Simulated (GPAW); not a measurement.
## BiTeI (P3m1): G0W0 with GPAW, start to end

Wanted: ground state, empty states, screening and self-energy for BiTeI (P3m1).

Method: LDA and many-body steps on it, plane waves, in GPAW 26.7.0.

**The experiments to reproduce.**

- Gap 0.38 eV: onset of interband transitions in optical conductivity (n-type crystal, Fermi level in conduction band); infrared reflectance, Kramers-Kronig; bulk crystal (single crystal, n-type about 5e19 cm-3) (“Temperature dependent infrared spectroscopy of the Rashba spin-splitting semiconductor BiTeI”, 2012, arxiv:1209.1656).

Report form: the programs' logs are mostly left out.

## 1. The structure

It takes space group P3m1 (No. 156, trigonal). The conventional cell has a = 4.339 Å, b = 4.339 Å, c = 6.854 Å, α = 90.00°, β = 90.00°, γ = 120.00°. Nearest to Bi lie 3 Te at 2.98 Å and 3 I at 3.20 Å. Nearest to Te lie 3 Bi at 2.98 Å. Nearest to I lie 3 Bi at 3.20 Å. Farther neighbours and most contacts between anions are not listed.

Coordinates:

```
Bi Te I
1.0
     4.33910    0.00000    0.00000
    -2.16955    3.75777    0.00000
     0.00000    0.00000    6.85400
Bi Te I
1 1 1
Direct
  0.00000 0.00000 0.92134
  0.66667 0.33333 0.68688
  0.33333 0.66667 0.21109
```

The lattice is a measured one from papers, the positions are the Materials Project's; both are kept fixed. Spin-orbit coupling is left out unless a step names it.

## 2. Ground state

This step: GPAW 26.7.0; DFT, LDA, plane waves, PAW.

The ground-state density comes first.

Input file run.py:

```python
import json
import numpy as np
from gpaw.mpi import world
from ase import Atoms
from gpaw import GPAW, PW, FermiDirac

atoms = Atoms(['Bi', 'Te', 'I'],
    cell=[[4.3391000984, -0.0000000228, 0.0000000000],
      [-2.1695500294, 3.7577709262, 0.0000000000],
      [0.0000000000, 0.0000000000, 6.8540000000]],
    scaled_positions=[[0.0000000000, 0.0000000000, 0.9213350900],
      [0.6666666667, 0.3333333333, 0.6868790400],
      [0.3333333333, 0.6666666667, 0.2110858600]],
    pbc=(True, True, True))
calc = GPAW(mode=PW(450),
    xc='LDA',
    kpts={'size': (6, 6, 4), 'gamma': True},
    occupations=FermiDirac(0.001),
    nbands=-7,
    convergence={'density': 1e-6, 'bands': -3},
    maxiter=100,
    txt='gs.txt')
atoms.calc = calc
res = {'energy': atoms.get_potential_energy()}
kpts = calc.get_ibz_k_points()
res['kpts'] = kpts
res['eigenvalues'] = [calc.get_eigenvalues(kpt=k) for k in range(len(kpts))]
res['n_electrons'] = calc.get_number_of_electrons()
calc.write('gs.gpw')

if world.rank == 0:
    with open('result.json', 'w') as f:
        json.dump(res, f, default=lambda x: x.tolist())
```

On the command line:

```bash
$ mpirun -n 4 gpaw python run.py
```

Elapsed: 11 s, on 4 MPI ranks of Intel Xeon Platinum 8259CL at 2.50GHz (Skylake/Cascade Lake), shared host; peak memory 0.73 GiB; 45 s of CPU time.

Numbers from this step:

```
total energy               : -12.21 eV
gap                        : 1.111 eV
k of the valence top       : 0.1667, 0, 0.25
k of the conduction bottom : 0, 0, 0.5
least direct gap           : 1.197 eV
```

The gap is indirect, with the least direct gap 0.09 eV higher.

## 3. Bands along the symmetry lines

The cheap functional maps the bands first; the places of the edges decide which points the dearer methods must see.

Input file run.py:

```python
import json
import numpy as np
from gpaw.mpi import world
from gpaw import GPAW

path = [[0.000000, 0.000000, 0.000000],
    [0.062500, 0.000000, 0.000000],
    [0.125000, 0.000000, 0.000000],
    [0.187500, 0.000000, 0.000000],
    [0.250000, 0.000000, 0.000000],
    [0.312500, 0.000000, 0.000000],
    [0.375000, 0.000000, 0.000000],
    [0.437500, 0.000000, 0.000000],
    [0.500000, 0.000000, 0.000000],
    [0.479167, 0.041667, 0.000000],
    [0.458333, 0.083333, 0.000000],
    [0.437500, 0.125000, 0.000000],
    [0.416667, 0.166667, 0.000000],
    [0.395833, 0.208333, 0.000000],
    [0.375000, 0.250000, 0.000000],
    [0.354167, 0.291667, 0.000000],
    [0.333333, 0.333333, 0.000000],
    [0.291667, 0.291667, 0.000000],
    [0.250000, 0.250000, 0.000000],
    [0.208333, 0.208333, 0.000000],
    [0.166667, 0.166667, 0.000000],
    [0.125000, 0.125000, 0.000000],
    [0.083333, 0.083333, 0.000000],
    [0.041667, 0.041667, 0.000000],
    [0.000000, 0.000000, 0.000000],
    [0.000000, 0.000000, 0.062500],
    [0.000000, 0.000000, 0.125000],
    [0.000000, 0.000000, 0.187500],
    [0.000000, 0.000000, 0.250000],
    [0.000000, 0.000000, 0.312500],
    [0.000000, 0.000000, 0.375000],
    [0.000000, 0.000000, 0.437500],
    [0.000000, 0.000000, 0.500000],
    [0.062500, 0.000000, 0.500000],
    [0.125000, 0.000000, 0.500000],
    [0.187500, 0.000000, 0.500000],
    [0.250000, 0.000000, 0.500000],
    [0.312500, 0.000000, 0.500000],
    [0.375000, 0.000000, 0.500000],
    [0.437500, 0.000000, 0.500000],
    [0.500000, 0.000000, 0.500000],
    [0.479167, 0.041667, 0.500000],
    [0.458333, 0.083333, 0.500000],
    [0.437500, 0.125000, 0.500000],
    [0.416667, 0.166667, 0.500000],
    [0.395833, 0.208333, 0.500000],
    [0.375000, 0.250000, 0.500000],
    [0.354167, 0.291667, 0.500000],
    [0.333333, 0.333333, 0.500000],
    [0.291667, 0.291667, 0.500000],
    [0.250000, 0.250000, 0.500000],
    [0.208333, 0.208333, 0.500000],
    [0.166667, 0.166667, 0.500000],
    [0.125000, 0.125000, 0.500000],
    [0.083333, 0.083333, 0.500000],
    [0.041667, 0.041667, 0.500000],
    [0.000000, 0.000000, 0.500000],
    [0.500000, 0.000000, 0.500000],
    [0.500000, 0.000000, 0.437500],
    [0.500000, 0.000000, 0.375000],
    [0.500000, 0.000000, 0.312500],
    [0.500000, 0.000000, 0.250000],
    [0.500000, 0.000000, 0.187500],
    [0.500000, 0.000000, 0.125000],
    [0.500000, 0.000000, 0.062500],
    [0.500000, 0.000000, 0.000000],
    [0.333333, 0.333333, 0.500000],
    [0.333333, 0.333333, 0.437500],
    [0.333333, 0.333333, 0.375000],
    [0.333333, 0.333333, 0.312500],
    [0.333333, 0.333333, 0.250000],
    [0.333333, 0.333333, 0.187500],
    [0.333333, 0.333333, 0.125000],
    [0.333333, 0.333333, 0.062500],
    [0.333333, 0.333333, 0.000000]]
calc = GPAW('gs.gpw').fixed_density(kpts=path,
    symmetry='off',
    nbands=24,
    convergence={'bands': 20},
    txt='bands.txt')
res = {}
kpts = calc.get_ibz_k_points()
res['kpts'] = kpts
res['eigenvalues'] = [calc.get_eigenvalues(kpt=k) for k in range(len(kpts))]
res['n_electrons'] = calc.get_number_of_electrons()

if world.rank == 0:
    with open('result.json', 'w') as f:
        json.dump(res, f, default=lambda x: x.tolist())
```

On the command line:

```bash
$ mpirun -n 4 gpaw python run.py
```

The job ended after 20 s (4 MPI ranks; peak memory 0.87 GiB; 81 s of CPU time).

This step gave:

- gap: 1.081 eV
- k of the valence top: 0.0417, 0.0417, 0.5
- k of the conduction bottom: 0, 0, 0.5
- least direct gap: 1.197 eV

The gap is 1.081 eV, −0.030 eV from the run before at this level.

The electronic bands at the labelled points (eV, zero at the top of the highest filled band):

```
    point  band 11  band 12  band 13  band 14  band 15  band 16  band 17  band 18
        Γ    -1.48    -0.89    -0.89    -0.60     1.36     2.15     2.15     5.93
  halfway    -2.38    -0.95    -0.76    -0.30     1.73     2.67     3.04     5.03
        M    -2.91    -2.10    -0.89    -0.53     1.69     2.87     4.23     4.40
  halfway    -3.01    -1.94    -1.67    -0.70     2.74     3.22     4.28     4.92
        K    -3.24    -2.07    -1.86    -1.11     3.70     4.00     4.04     5.85
  halfway    -2.01    -1.62    -0.79    -0.38     2.42     2.77     2.97     5.36
        Γ    -1.48    -0.89    -0.89    -0.60     1.36     2.15     2.15     5.93
  halfway    -1.52    -0.81    -0.81    -0.34     1.23     2.03     2.03     5.95
        A    -1.55    -0.73    -0.73    -0.12     1.08     1.91     1.91     5.72
  halfway    -2.25    -1.68    -1.04    -0.66     2.26     2.90     3.38     5.17
        L    -2.58    -1.63    -1.28    -1.00     2.48     2.64     3.49     4.88
  halfway    -2.96    -1.19    -0.90    -0.75     2.61     2.84     3.07     5.45
        H    -3.70    -1.03    -0.75    -0.32     2.32     2.76     3.23     6.54
  halfway    -2.34    -1.51    -1.35    -0.19     2.09     3.23     3.39     5.22
        A    -1.55    -0.73    -0.73    -0.12     1.08     1.91     1.91     5.72
jump to L    -2.58    -1.63    -1.28    -1.00     2.48     2.64     3.49     4.88
  halfway    -2.83    -1.58    -1.08    -1.03     2.10     3.18     3.45     4.63
        M    -2.91    -2.10    -0.89    -0.53     1.69     2.87     4.23     4.40
jump to H    -3.70    -1.03    -0.75    -0.32     2.32     2.76     3.23     6.54
  halfway    -3.54    -1.56    -1.29    -0.72     3.01     3.39     3.65     6.11
        K    -3.24    -2.07    -1.86    -1.11     3.70     4.00     4.04     5.85
```

## 4. Empty states on the mesh, 3×3×4 mesh, 263 bands

The sums over transitions need many empty states on a uniform mesh; this step solves for them.

Input file run.py:

```python
import json
import numpy as np
from gpaw.mpi import world
from gpaw import GPAW

calc = GPAW('gs.gpw').fixed_density(kpts={'size': (3, 3, 4), 'gamma': True},
    parallel={'domain': 1, 'band': 1},
    txt='nscf.txt')
calc.diagonalize_full_hamiltonian(nbands=263)
calc.write('full.gpw', mode='all')
res = {}
kpts = calc.get_ibz_k_points()
res['kpts'] = kpts
res['eigenvalues'] = [calc.get_eigenvalues(kpt=k) for k in range(len(kpts))]
res['n_electrons'] = calc.get_number_of_electrons()

if world.rank == 0:
    with open('result.json', 'w') as f:
        json.dump(res, f, default=lambda x: x.tolist())
```

On the command line:

```bash
$ mpirun -n 4 gpaw python run.py
```

Wall time 38 s (4 MPI ranks); peak memory 2.6 GiB; 2.5 min of CPU time.

Numbers from this step:

| Property | Result |
| --- | --- |
| gap | 1.197 eV |
| k of the valence top | 0, 0, 0.5 |
| k of the conduction bottom | 0, 0, 0.5 |
| least direct gap | 1.197 eV |
| k points computed | 10 |
| lowest point of the top converged band, above the valence top | 89.9115 eV |

On this mesh the gap is 1.197 eV. The earlier step found 1.111 eV, so this mesh misses an edge.

## 5. Screening and self-energy, 3×3×4 mesh, 253 bands, screening to 100 eV

Now the one-shot GW correction: screening in the RPA, then the self-energy of the levels asked for.

This step: G0W0 on LDA, plane waves, PAW.

Input file run.py:

```python
import json
import numpy as np
from gpaw.mpi import world
from gpaw.response.g0w0 import G0W0

gw = G0W0('full.gpw',
    filename='gw',
    kpts=[0, 2],
    bands=(12, 16),
    ecut=100,
    nbands=253,
    integrate_gamma='WS',
    ppa=True)
gw.calculate()
res = {mode: {k: v for k, v in r.items() if k != 'sigma_eskwn'}
       for mode, r in gw.all_results.items()}

if world.rank == 0:
    with open('result.json', 'w') as f:
        json.dump(res, f, default=lambda x: x.tolist())
```

On the command line:

```bash
$ mpirun -n 4 gpaw python run.py
```

Run time: 2.5 min. Hardware: 4 MPI ranks; peak memory 1.7 GiB; 10 min of CPU time.

This step gave:

| Property | Result |
| --- | --- |
| G0W0 gap on the points computed | 1.701 eV |
| least direct G0W0 gap on the computed points | 1.701 eV |
| Z at the valence top | 0.7861 |
| Z at the conduction bottom | 0.7965 |
| starting gap on the mesh | 1.197 eV |
| k of the valence top | 0, 0, 0.5 |
| k of the conduction bottom | 0, 0, 0.5 |

The gap on the mesh goes from 1.20 eV to 1.70 eV, a correction of +0.50 eV. The start differs from the 1.11 eV found before because the two sample other k points.

Limits: finite bands, cutoff and mesh; no spin-orbit coupling; coarse k mesh. v1 is the top filled band, c1 the lowest empty one. Levels before and after the correction, in eV, zero at the valence-band top of each column:

```
           conduction bottom  valence top
Kohn-Sham               1.20         0.00
     G0W0               1.70         0.00
```

```csv
,level,energy (eV)
Kohn-Sham,(0 0 0.5) v2,-0.612
Kohn-Sham,(0 0 0.5) v1,0.000
Kohn-Sham,(0 0 0.5) c1,1.197
Kohn-Sham,(0 0 0.5) c2,2.023
G0W0,(0 0 0.5) v2,-0.867
G0W0,(0 0 0.5) v1,0.000
G0W0,(0 0 0.5) c1,1.701
G0W0,(0 0 0.5) c2,2.489
```

## 6. Where the time went

Times are wall times on 4 MPI ranks of Intel Xeon Platinum 8259CL at 2.50GHz (Skylake/Cascade Lake), shared host, good to a factor of about two.

```
                          step     time  share  memory (GiB)
                  ground state     11 s    5 %          0.73
bands along the symmetry lines     20 s    9 %          0.87
      empty states on the mesh     38 s   17 %           2.6
     screening and self-energy  2.5 min   68 %           1.7
```

## 7. What came out

```yaml
lda_gap: 1.08 eV, indirect
g0w0_gap_on_the_mesh: 1.70 eV
g0w0_gap_over_the_zone_rigid_shift: 1.59 eV
gw_settings: 3×3×4 mesh, 253 bands, screening to 100 eV, Godby-Needs plasmon pole
known_limits: not at the basis limit; no spin-orbit coupling; coarse k mesh
```

**Reading.** G0W0 moves the gap on the mesh from 1.20 eV to 1.70 eV (+0.50 eV), with Z of 0.79 and 0.80 at the edges. The mesh misses the band edges by 0.12 eV in all; a rigid shift gives 1.59 eV for the zone. Only 2 of the mesh's irreducible points were corrected, so a valley elsewhere could overtake. The dearest step here is «screening and self-energy». Against experiment, by G0W0@LDA: the gap of 1.59 eV lies +1.21 eV from the measured 0.38 eV (optical, 2012). An exciton line or allowed optical edge lies below the quasiparticle gap by the binding energy; a forbidden edge can push the onset above it. The calculation has static nuclei and no excitons; a measured gap holds zero-point and thermal motion, which mostly lowers it. A miss this large is more than these effects usually give: tightly bound excitons can cover part of it, absorption edges can read low, one-shot GW can overshoot, and the runs shown don't tell these apart. Bands and cutoff are finite, so the gap is not at the basis limit. The miss can reach some tenths of an eV and take either sign; the mesh is an error of its own. These stock PAW sets were not made for GW; the filled d or f shell of I and Te lies in the frozen core, which bears on start and correction. In the G0W0 run levels were corrected at 2 k points alone, so a gap called «on the mesh» is the least over those, and an edge elsewhere would be missed. A denser mesh or path gives a starting gap of 1.08 eV: the GW mesh misses a band edge, so its gaps are not the fundamental one. The 3×3×4 mesh is coarse for this cell, which bears on the long-range parts of exchange and screening. Where an edge is built on 6p states of lead, bismuth or thallium, scalar-relativistic gaps usually stand too wide, by a few tenths to over one eV. The many-body steps are scalar-relativistic: spin-orbit coupling is not in them.

[Paths, hosts, dates, memory and timing lines, banners, echoed tables and standing remarks are left out of the program output.]

[Logs are printed without paths, hosts, clocks, repeated set-up lines and the standing remarks that a program may print on its own settings, such as how far it seeks lower states.]

[Runs of the session that timed out or met a known fault of the program may be left out.]

[Hosts, paths, dates, database ids (printed as entryN), source tags and the programs' standing remarks are cut or masked in the printed files.]
